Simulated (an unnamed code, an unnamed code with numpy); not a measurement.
# Carriers in Ge (3C polytype, cell built by hand), part 2 of 2

Aim: where do the bands of Ge (3C polytype, cell built by hand) have their extrema, how heavy are electrons and holes, and what Seebeck coefficient follows?

unnamed code; DFT r2SCAN, scalar-relativistic, plane waves, PAW; PAW set soft_1.

So far, gap on the ground-state mesh (eV): step 2 (a first look on a coarse mesh) 0.449; step 3 (relaxing cell and atoms, k-mesh 10×10×10, smearing width 0.02 eV) 0.365. The relaxed cell has a = 5.673 Å (conventional setting).

## (6) Search between mesh points

An extremum need not lie on a mesh point. Small steps around each candidate give slope and curvature, and a Newton step moves towards the true extremum.

The input, input.yaml:

```yaml
crystal:
  lattice:
    - [0.0, 2.836398164, 2.836398164]
    - [2.836398164, 0.0, 2.836398164]
    - [2.836398164, 2.836398164, 0.0]
  atoms:
    - { symbol: Ge, position: [0.75, 0.75, 0.75] }
    - { symbol: Ge, position: [0.5, 0.5, 0.5] }
kpoints:
  mp_grid: { grid: [10, 10, 10] }
hamiltonian:
  xc: r2scan
  pseudopotentials: { kind: paw, paw: { folder: soft_1 } }
scf:
  occupations: { method: gaussian, width: 0.01 }
  n_extra_bands: 8
output:
  eigenvalues: true
  eigenstates:
    kpoints:
      - [0.0, 0.388888889, 0.388888889]
      - [0.0, 0.41294515, 0.41294515]
      - [0.024056261, 0.388888889, 0.41294515]
      - [0.024056261, 0.41294515, 0.388888889]
      - [0.017010345, 0.405899234, 0.42290958]
      - [-0.017010345, 0.405899234, 0.388888889]
      - [0.017010345, 0.42290958, 0.405899234]
      - [-0.017010345, 0.388888889, 0.405899234]
      - [0.034020691, 0.405899234, 0.405899234]
      - [0.0, 0.371878543, 0.405899234]
      - [0.0, 0.364832628, 0.364832628]
      - [-0.024056261, 0.388888889, 0.364832628]
      - [-0.024056261, 0.364832628, 0.388888889]
      - [-0.017010345, 0.371878543, 0.354868198]
      - [0.017010345, 0.371878543, 0.388888889]
      - [-0.017010345, 0.354868198, 0.371878543]
      - [0.017010345, 0.388888889, 0.371878543]
      - [-0.034020691, 0.371878543, 0.371878543]
      - [0.0, 0.405899234, 0.371878543]
checkpoint:
  read: start.run
  write: ck
  compress: false
  write_wavefunctions: false
  write_every: 100000
```

Started as:

```bash
> dft run input.yaml --threads 4 --pin off --max-ram 9216MiB --backend cpu --events-out ev --progress --plain --runs-dir out
```

Numbers of over 12 decimals in the logs are rounded to 6 here.

What it wrote:

```text
[...]
Crystal: 2 atoms, lattice volume = 45.639 Å³
Basis set: ecut = 500 eV, 1139 PW (Γ), exchange–correlation on 120×120×120 points (64 copies of the dense FFT grid, shifted against one another)
Bands: 22, of which v1, the nominal top of the filled ones, is band 14 counted from 1 (13 counted from 0)
Symmetry: 48 space group operations
[...]
k-points: 47 of 1000
[...]
SCF iter   2: F=-8605.828685 eV  HF=-8605.828685 eV  |F-HF|=8.73e-11  |Δ(HF+E_count)|=   3.15e-8  Δρ=2.60e-7  dr2=1.64e-11  dr2_τ=8.85e-13  ethr=1.00e-12  ⟨swp⟩=4.5  Hψ=3464  notcnv=0
SCF 1 converged in 2 iterations: F = -8605.828685 eV  dr2 = 1.64e-11
[...]
SCF converged after 2 iterations
Free energy (F): -8605.828685 eV
[...]
Internal energy: -8605.828685 eV  (E = F + TS)
E sigma→0 (E₀):  -8605.828685 eV
Fermi energy:    8.422908 eV
[...]
--- Band table (eV; the first three rows and the last of 47) ---
  k-point 0: bands = [... 10 lower, -4.9928, 8.2404, 8.2404, 8.2404, 8.6051, 10.9650, 10.9650, 10.9650, ... 4 higher]
  k-point 1: bands = [... 10 lower, -4.8657, 6.4167, 8.0017, 8.0017, 9.5160, 11.2856, 11.2856, 11.6254, ... 4 higher]
  k-point 2: bands = [... 10 lower, -4.4913, 4.3805, 7.5413, 7.5413, 9.3473, 11.8782, 11.8782, 13.3541, ... 4 higher]
  k-point 46: bands = [... 10 lower, -0.8471, -0.8471, 4.2922, 4.2922, 11.9252, 11.9252, 14.3763, 14.3763, ... 4 higher]
```

Wall time 3.2 s (4 threads of Intel Xeon at 2.50GHz (Skylake/Cascade Lake), shared host); peak memory 0.46 GiB.

## (7) Locating the extrema

input.yaml, the sections that differ from step 6:

```yaml
output:
  eigenvalues: true
  eigenstates:
    kpoints:
      - [0.0, 0.401413067, 0.401413067]
      - [0.0, 0.409431821, 0.409431821]
      - [0.008018754, 0.401413067, 0.409431821]
      - [0.008018754, 0.409431821, 0.401413067]
      - [0.005670115, 0.407083183, 0.412753298]
      - [-0.005670115, 0.407083183, 0.401413067]
      - [0.005670115, 0.412753298, 0.407083183]
      - [-0.005670115, 0.401413067, 0.407083183]
      - [0.01134023, 0.407083183, 0.407083183]
      - [0.0, 0.395742952, 0.407083183]
      - [0.0, 0.393394314, 0.393394314]
      - [-0.008018754, 0.401413067, 0.393394314]
      - [-0.008018754, 0.393394314, 0.401413067]
      - [-0.005670115, 0.395742952, 0.390072837]
      - [0.005670115, 0.395742952, 0.401413067]
      - [-0.005670115, 0.390072837, 0.395742952]
      - [0.005670115, 0.401413067, 0.395742952]
      - [-0.01134023, 0.395742952, 0.395742952]
      - [0.0, 0.407083183, 0.395742952]
# crystal, kpoints, hamiltonian, scf, checkpoint: as in step 6
```

What it wrote:

```text
[...]
Crystal: 2 atoms, lattice volume = 45.639 Å³
Basis set: ecut = 500 eV, 1139 PW (Γ), exchange–correlation on 120×120×120 points (64 copies of the dense FFT grid, shifted against one another)
Bands: 22, of which v1, the nominal top of the filled ones, is band 14 counted from 1 (13 counted from 0)
Symmetry: 48 space group operations
[...]
k-points: 47 of 1000
[...]
--- Band table (eV; the first three rows and the last of 47) ---
  k-point 0: bands = [... 10 lower, -4.9928, 8.2404, 8.2404, 8.2404, 8.6051, 10.9650, 10.9650, 10.9650, ... 4 higher]
  k-point 1: bands = [... 10 lower, -4.8657, 6.4167, 8.0017, 8.0017, 9.5160, 11.2856, 11.2856, 11.6254, ... 4 higher]
  k-point 2: bands = [... 10 lower, -4.4913, 4.3805, 7.5413, 7.5413, 9.3473, 11.8782, 11.8782, 13.3541, ... 4 higher]
  k-point 46: bands = [... 10 lower, -0.8471, -0.8471, 4.2922, 4.2922, 11.9252, 11.9252, 14.3763, 14.3763, ... 4 higher]
[key lines of the parts left out:]
SCF converged after 2 iterations
Free energy (F): -8605.828685 eV
Fermi energy:    8.422908 eV
```

It took 3.4 s on 4 threads; peak memory 0.45 GiB.

## (8) Effective masses

The curvature is taken from levels at small steps around each extremum, in 13 directions and at two step lengths.

input.yaml, the sections that differ from step 7:

```yaml
output:
  eigenvalues: true
  eigenstates:
    kpoints:
      - [0.0, 0.0, 0.0]
      - [0.0, 0.003611414, 0.003611414]
      - [0.003611414, 0.0, 0.003611414]
      - [0.003611414, 0.003611414, 0.0]
      - [0.002553656, 0.002553656, 0.005107311]
      - [-0.002553656, 0.002553656, 0.0]
      - [0.002553656, 0.005107311, 0.002553656]
      - [-0.002553656, 0.0, 0.002553656]
      [... 204 more points cut here ...]
# crystal, kpoints, hamiltonian, scf, checkpoint: as in step 7
```

What it wrote:

```text
[...]
Crystal: 2 atoms, lattice volume = 45.639 Å³
Basis set: ecut = 500 eV, 1139 PW (Γ), exchange–correlation on 120×120×120 points (64 copies of the dense FFT grid, shifted against one another)
Bands: 22, of which v1, the nominal top of the filled ones, is band 14 counted from 1 (13 counted from 0)
Symmetry: 48 space group operations
[...]
k-points: 47 of 1000
[...]
SCF iter   2: F=-8605.828685 eV  HF=-8605.828685 eV  |F-HF|=8.73e-11  |Δ(HF+E_count)|=   3.15e-8  Δρ=2.60e-7  dr2=1.64e-11  dr2_τ=8.85e-13  ethr=1.00e-12  ⟨swp⟩=4.5  Hψ=3464  notcnv=0
SCF 1 converged in 2 iterations: F = -8605.828685 eV  dr2 = 1.64e-11
[...]
SCF converged after 2 iterations
Free energy (F): -8605.828685 eV
[...]
Internal energy: -8605.828685 eV  (E = F + TS)
E sigma→0 (E₀):  -8605.828685 eV
Fermi energy:    8.422908 eV
[...]
--- Band table (eV; the first three rows and the last of 47) ---
  k-point 0: bands = [... 10 lower, -4.9928, 8.2404, 8.2404, 8.2404, 8.6051, 10.9650, 10.9650, 10.9650, ... 4 higher]
  k-point 1: bands = [... 10 lower, -4.8657, 6.4167, 8.0017, 8.0017, 9.5160, 11.2856, 11.2856, 11.6254, ... 4 higher]
  k-point 2: bands = [... 10 lower, -4.4913, 4.3805, 7.5413, 7.5413, 9.3473, 11.8782, 11.8782, 13.3541, ... 4 higher]
  k-point 46: bands = [... 10 lower, -0.8471, -0.8471, 4.2922, 4.2922, 11.9252, 11.9252, 14.3763, 14.3763, ... 4 higher]
```

The job ended after 7.6 s (4 threads; peak memory 0.48 GiB).

This step gave:

```
gap                             : 0.3647 eV
least direct gap at the extrema : 0.3647 eV
```

Principal masses from central differences at 0.008 and 0.03 1/Å; none where several bands meet, where no mass tensor could be fitted or where the gap at the point is too small for a parabola. Band extrema:

| band | point | k1 | k2 | k3 | valleys in the zone | degeneracy | E - E_VBM (eV) | direct gap there (eV) | m1 (m_e) | m2 (m_e) | m3 (m_e) | DOS mass of one valley (m_e) | conductivity mass (m_e) | non-parabolicity (1/eV) |
| --- | --- | --- | --- | --- | --- | --- | --- | --- | --- | --- | --- | --- | --- | --- |
| conduction | Γ | 0 | 0 | 0 | 1 | 1 | 0.3647 | 0.3647 | 0.0174 | 0.0174 | 0.0174 | 0.0174 | 0.0174 | 2.7 |
| conduction | L | 0 | 0 | -0.5 | 4 | 1 | 0.4391 | 1.908 | 0.0793 | 0.0793 | 1.66 | 0.218 | 0.116 | 0.5 |
| conduction | Γ-X 0.80 | 0 | 0.4017 | 0.4017 | 6 | 1 | 0.7909 | 3.812 | 0.185 | 0.185 | 0.907 | 0.314 | 0.252 | - |
| valence | Γ | 0 | 0 | 0 | 1 | 3 | 0 | 0.3647 | - | - | - | - | - | - |

Cartesian directions of the cell. Directional masses, by row:

| band | point | branch from the edge | offset from the edge (eV) | m along 100 (m_e) | m along 010 (m_e) | m along 001 (m_e) | m along 110 (m_e) | m along 101 (m_e) | m along 011 (m_e) | m along 111 (m_e) |
| --- | --- | --- | --- | --- | --- | --- | --- | --- | --- | --- |
| conduction | Γ | 1 | 0 | 0.0174 | 0.0174 | 0.0174 | 0.0174 | 0.0174 | 0.0174 | 0.0174 |
| conduction | L | 1 | 0 | 0.116 | 0.116 | 0.116 | 0.217 | 0.0793 | 0.0793 | 0.0886 |
| conduction | Γ-X 0.80 | 1 | 0 | 0.908 | 0.185 | 0.185 | 0.307 | 0.307 | 0.185 | 0.252 |
| valence | Γ | 1 | 0 | 0.212 | 0.212 | 0.212 | 1.55 | 1.55 | 1.55 | 0.498 |
| valence | Γ | 2 | 0 | 0.212 | 0.212 | 0.212 | 0.212 | 0.212 | 0.212 | 0.498 |
| valence | Γ | 3 | 0 | 0.0172 | 0.0172 | 0.0172 | 0.0162 | 0.0162 | 0.0162 | 0.0158 |

Band alignment, in eV, zero at the valence-band maximum:

|  | energy (eV) |
| --- | --- |
| conduction Γ | 0.36 |
| conduction L | 0.44 |
| conduction Γ-X 0.80 | 0.79 |
| valence Γ | 0.00 |
| valence Γ | 0.00 |
| valence Γ | 0.00 |

The refined gap is 0.365 eV, within a few meV of the value on the ground-state mesh. The valence top is threefold here, which spin–orbit coupling would split.

## (9) Boltzmann transport at constant relaxation time

Boltzmann transport with one relaxation time: doping only moves the chemical potential, and τ drops out of the Seebeck and Hall coefficients.

This step: DFT r2SCAN, scalar-relativistic, plane waves, PAW; PAW set soft_1 (unnamed code with numpy post-processing).

This step gave:

```
hole density-of-states mass at 300 K     : 0.689 m_e, all valleys
electron density-of-states mass at 300 K : 0.0968 m_e, all valleys; rough where light
gap used                                 : 0.3647 eV
```

Rigid bands, constant relaxation time; rows that the mesh does not resolve are left out; x, y and z agree. Transport, by row, the first 40 of 42 rows:

| T (K) | doping (cm^-3, + holes) | mu - E_VBM (eV) | S x (uV/K) | sigma/tau x (1/(Ω m s)) | kappa_e/tau x (W/(m K s)) | S² sigma/tau x (W/(m K² s)) | R_H, B along z (cm³/C) | Lorenz number (1e-8 V²/K²) | conductivity mass (m_e) | minority/majority carriers | mean S with tau ~ 1/DOS (uV/K) |
| --- | --- | --- | --- | --- | --- | --- | --- | --- | --- | --- | --- |
| 300 | -1.00e21 | 0.9082 | -30.9 | 1.52e20 | 1.13e15 | 1.45e11 | -0.00554 | 2.49 | 0.186 | 7.90e-18 | 2.8 |
| 300 | -3.00e20 | 0.7024 | -37 | 5.98e19 | 4.33e14 | 8.17e10 | -0.0183 | 2.41 | 0.141 | 7.60e-14 | -14.1 |
| 300 | 1.00e17 | 0.1283 | 664.7 | 1.01e16 | 9.91e10 | 4.47e9 | 88.9 | 3.26 | 0.279 | 8.10e-4 | 515.1 |
| 300 | 1.00e18 | 0.0682 | 471.9 | 1.01e17 | 7.22e11 | 2.25e10 | 9 | 2.38 | 0.279 | 7.90e-6 | 396.1 |
| 300 | 3.00e18 | 0.0384 | 378.7 | 3.06e17 | 2.18e12 | 4.38e10 | 2.99 | 2.38 | 0.277 | 8.30e-7 | 303.1 |
| 300 | 1.00e19 | 0.0028 | 280.2 | 1.04e18 | 7.43e12 | 8.18e10 | 0.875 | 2.38 | 0.271 | 6.30e-8 | 203.4 |
| 300 | 3.00e19 | -0.0368 | 201.1 | 3.25e18 | 2.26e13 | 1.31e11 | 0.268 | 2.31 | 0.26 | 4.50e-9 | 125.9 |
| 300 | 1.00e20 | -0.0965 | 124 | 1.18e19 | 7.07e13 | 1.81e11 | 0.0693 | 2 | 0.239 | 1.40e-10 | 87.4 |
| 300 | 3.00e20 | -0.1929 | 55.6 | 3.61e19 | 2.39e14 | 1.11e11 | 0.0193 | 2.21 | 0.234 | 1.10e-12 | 40.2 |
| 300 | 1.00e21 | -0.412 | 23.5 | 1.01e20 | 7.36e14 | 5.55e10 | 0.00546 | 2.43 | 0.28 | 6.80e-17 | 8.4 |
| 600 | -1.00e21 | 0.8938 | -59.4 | 1.50e20 | 2.21e15 | 5.28e11 | -0.00552 | 2.46 | 0.188 | 1.40e-9 | 8.8 |
| 600 | -3.00e20 | 0.6878 | -81.9 | 5.79e19 | 8.22e14 | 3.88e11 | -0.0185 | 2.37 | 0.146 | 2.60e-7 | -27.7 |
| 600 | -1.00e20 | 0.5494 | -135.6 | 2.16e19 | 2.73e14 | 3.97e11 | -0.0575 | 2.11 | 0.13 | 1.10e-5 | -82.8 |
| 600 | -3.00e19 | 0.4518 | -217.8 | 6.93e18 | 8.36e13 | 3.29e11 | -0.202 | 2.01 | 0.122 | 2.50e-4 | -105.8 |
| 600 | -1.00e19 | 0.384 | -300.5 | 2.40e18 | 3.15e13 | 2.17e11 | -0.633 | 2.18 | 0.118 | 0.0027 | -132.1 |
| 600 | -3.00e18 | 0.3191 | -380.6 | 7.68e17 | 1.82e13 | 1.11e11 | -2.05 | 3.95 | - | 0.031 | -202.8 |
| 600 | -1.00e18 | 0.2708 | -377.3 | 3.34e17 | 2.47e13 | 4.76e10 | -4.29 | 12.3 | - | 0.2 | -263.7 |
| 600 | -1.00e17 | 0.2332 | -213.4 | 2.07e17 | 3.61e13 | 9.41e9 | -4.7 | 29.1 | - | 0.83 | -285.2 |
| 600 | 1.00e17 | 0.2238 | -138.8 | 1.93e17 | 3.83e13 | 3.72e9 | -4.05 | 33 | - | 0.84 | -280.3 |
| 600 | 1.00e18 | 0.1863 | 200.6 | 2.01e17 | 3.69e13 | 8.10e9 | 0.304 | 30.5 | - | 0.2 | -176.2 |
| 600 | 3.00e18 | 0.1386 | 399 | 3.74e17 | 2.26e13 | 5.95e10 | 1.72 | 10.1 | - | 0.032 | 126.4 |
| 600 | 1.00e19 | 0.0755 | 367 | 1.14e18 | 1.84e13 | 1.54e11 | 0.685 | 2.69 | 0.247 | 0.0029 | 273 |
| 600 | 3.00e19 | 0.0123 | 281.6 | 3.44e18 | 3.92e13 | 2.73e11 | 0.228 | 1.9 | 0.246 | 2.80e-4 | 219.9 |
| 600 | 1.00e20 | -0.0708 | 184.5 | 1.17e19 | 1.27e14 | 3.98e11 | 0.0644 | 1.82 | 0.241 | 1.70e-5 | 142.2 |
| 600 | 3.00e20 | -0.1825 | 102.6 | 3.48e19 | 4.16e14 | 3.66e11 | 0.0196 | 1.99 | 0.243 | 6.60e-7 | 73.4 |
| 600 | 1.00e21 | -0.405 | 49.6 | 1.00e20 | 1.41e15 | 2.46e11 | 0.00534 | 2.35 | 0.282 | 2.70e-9 | 21.3 |
| 900 | -1.00e21 | 0.8709 | -88 | 1.45e20 | 3.19e15 | 1.12e12 | -0.00556 | 2.45 | 0.195 | 1.20e-6 | 1.2 |
| 900 | -3.00e20 | 0.66 | -125.1 | 5.47e19 | 1.17e15 | 8.55e11 | -0.0188 | 2.37 | 0.155 | 6.20e-5 | -48.5 |
| 900 | -1.00e20 | 0.5142 | -187.3 | 2.03e19 | 4.07e14 | 7.11e11 | -0.0578 | 2.23 | 0.139 | 0.0012 | -114.4 |
| 900 | -3.00e19 | 0.396 | -266.9 | 6.56e18 | 1.73e14 | 4.67e11 | -0.191 | 2.93 | 0.131 | 0.018 | -174.3 |
| 900 | -1.00e19 | 0.3133 | -291.1 | 2.70e18 | 1.83e14 | 2.29e11 | -0.438 | 7.53 | - | 0.14 | -211.4 |
| 900 | -3.00e18 | 0.2616 | -212.6 | 1.69e18 | 2.48e14 | 7.66e10 | -0.534 | 16.3 | - | 0.51 | -210.1 |
| 900 | -1.00e18 | 0.244 | -154.6 | 1.52e18 | 2.71e14 | 3.63e10 | -0.484 | 19.8 | - | 0.8 | -195.5 |
| 900 | -1.00e17 | 0.2359 | -122.5 | 1.46e18 | 2.79e14 | 2.20e10 | -0.441 | 21.2 | - | 0.98 | -185.2 |
| 900 | 1.00e17 | 0.2341 | -115 | 1.46e18 | 2.81e14 | 1.92e10 | -0.43 | 21.4 | - | 0.98 | -182.6 |
| 900 | 1.00e18 | 0.2261 | -79.7 | 1.42e18 | 2.87e14 | 9.00e9 | -0.372 | 22.5 | - | 0.8 | -170 |
| 900 | 3.00e18 | 0.2086 | 2.3 | 1.39e18 | 2.92e14 | 7070000 | -0.218 | 23.4 | - | 0.51 | -136.4 |
| 900 | 1.00e19 | 0.1577 | 209.1 | 1.68e18 | 2.47e14 | 7.36e10 | 0.168 | 16.3 | - | 0.14 | 8.9 |
| 900 | 3.00e19 | 0.078 | 292 | 3.61e18 | 1.55e14 | 3.08e11 | 0.18 | 4.76 | 0.239 | 0.019 | 189.4 |
| 900 | 1.00e20 | -0.0308 | 223.8 | 1.14e19 | 2.08e14 | 5.73e11 | 0.0608 | 2.02 | 0.247 | 0.0015 | 173.1 |

Mean of the diagonal. Table of Seebeck coefficient by p-type doping:

| p-type doping (cm^-3) | 300 K (μV/K) | 600 K (μV/K) | 900 K (μV/K) |
| --- | --- | --- | --- |
| 1.0e17 | 665 | -139 | -115 |
| 1.0e18 | 472 | 201 | -79.7 |
| 3.0e18 | 379 | 399 | 2.3 |
| 1.0e19 | 280 | 367 | 209 |
| 3.0e19 | 201 | 282 | 292 |
| 1.0e20 | 124 | 184 | 224 |
| 3.0e20 | 55.6 | 103 | 141 |
| 1.0e21 | 23.5 | 49.6 | 74.1 |

Density of states against energy, zero at the valence-band maximum; read off at these points:

energy (eV), density of states (states/eV/cell) and a bar:
```
    -1.50       1.10 ##########################
    -1.40       0.78 ###################
    -1.30       0.66 ################
    -1.20       0.57 ##############
    -1.10       0.54 #############
    -1.00       0.47 ###########
    -0.90       0.40 ##########
    -0.80       0.32 ########
    -0.70       0.28 #######
    -0.60       0.27 ######
    -0.50       0.22 #####
    -0.40       0.21 #####
    -0.30       0.11 ###
    -0.20       0.12 ###
    -0.10       0.10 ##
     0.00       0.01 
     0.10       0.00 
     0.20       0.00 
     0.30       0.00 
     0.40       0.00 
     0.50       0.04 #
     0.60       0.09 ##
     0.70       0.10 ##
     0.80       0.12 ###
     0.90       0.27 ######
     1.00       0.34 ########
     1.10       0.48 ###########
     1.20       0.59 ##############
     1.30       0.80 ###################
     1.40       0.79 ###################
     1.50       1.01 ########################
     1.56       1.10 ##########################
     1.60       1.08 ##########################
     1.70       1.19 ############################
     1.80       1.27 ##############################
```

The hot, lightly doped rows show conduction by both carriers. Its onset is set by the gap, which a semilocal level does not get right.

Settings: bands on 18×18×18 points, 1247 star functions (5 a point), sums on 108×108×108; no shift of the gap.

The thermal density-of-states mass of electrons, 0.097 mₑ, differs from 0.017 mₑ from the curvature and the valley count: further valleys within a few kT add their states.

## (10) Summary of results

* gap: 0.365 eV, direct
* valence-band maximum: Γ
* conduction-band minimum: Γ
* electron masses (mₑ): 0.0174, 0.0174, 0.0174
* hole masses along [100], from the top branch down (mₑ): 0.212, 0.212, 0.0172
* hole masses along [111], from the top branch down (mₑ): 0.498, 0.498, 0.0158
* Seebeck coefficient at 300 K, p-type 1e19 cm⁻³ (x, y, z): 280, 280, 280 µV/K

What this shows: Ge (3C polytype, cell built by hand) has a direct gap of 0.36 eV at this level, from Γ to Γ, with conductivity masses of 0.017 mₑ (from the curvature) for electrons and 0.28 mₑ (thermal average) for holes. The conduction valley is nearly isotropic. It turns non-parabolic quickly (2.7 per eV), so the mass rises with filling. A second conduction valley lies only 0.074 eV higher and fills at high doping or temperature. The valence top is 3-fold degenerate, so holes have several branches whose masses depend on direction. Spin–orbit coupling, left out here, would split a branch off, which lowers the hole density of states and the p-type Seebeck coefficient. At low doping and high temperature, carriers excited across this gap cut the Seebeck coefficient and raise the Lorenz number. In a two-band k·p picture mₑ/m* = 1 + E_P/E_g, which gives a Kane energy of 21 eV: the mass scales with the gap, so a level that opens the gap makes the electrons heavier. Between 1e17 and 1e18 cm⁻³ the Seebeck coefficient of holes falls by 193 µV/K, the (k/e) ln 10 = 198 µV/K a decade of a non-degenerate gas. At 300 K and 1e18 cm⁻³ the holes give a Lorenz number of 2.38e-8 V²/K², against 1.86e-8 for one parabolic band: non-parabolic or further bands raise it, and so does an edge that the interpolation resolves poorly, so the value is rough. Semilocal functionals usually give gaps that are too small, and light masses that are too light along with them. Spin–orbit coupling is left out, which can shift and split bands of the heavier elements. The PAW files were made for PBE, whichever functional acts on the valence electrons. The cell was built by hand with ideal stacking and relaxed free-standing, without a substrate.

Comparison with the measured values:

| quantity | measured | r2SCAN |
| --- | --- | --- |
| lattice constant a (Å) | 5.657 | 5.673 (+0.3 %) |
| band gap (direct gap) (eV) | 0.807 | 0.36 (-0.44 eV) |

Measured values from pmc:5171917 (2016) and arxiv:2109.02782 (2021).

**Verdict.** The lattice constant a is off by +0.3 %: good agreement. The band gap is off by -0.44 eV: a clear miss. Local and semilocal functionals usually give gaps below the measured ones. An optical gap can lie under the band gap by the exciton's binding. Zero-point and thermal motion shift the measured gap. The grades are ours: good and fair within 0.7 and 1.5 % for the lattice constant a. Zero-point motion and thermal expansion are not in the computed lattice constants.

[Launcher and loader lines and one remark on files are left out of these logs.]

[Logs are printed without paths, hosts, clocks, repeated set-up lines and the standing remarks that a program may print on its own settings, such as how far it seeks lower states.]

[Hosts, paths, dates, database ids (printed as entryN), source tags and the programs' standing remarks are cut or masked in the printed files.]
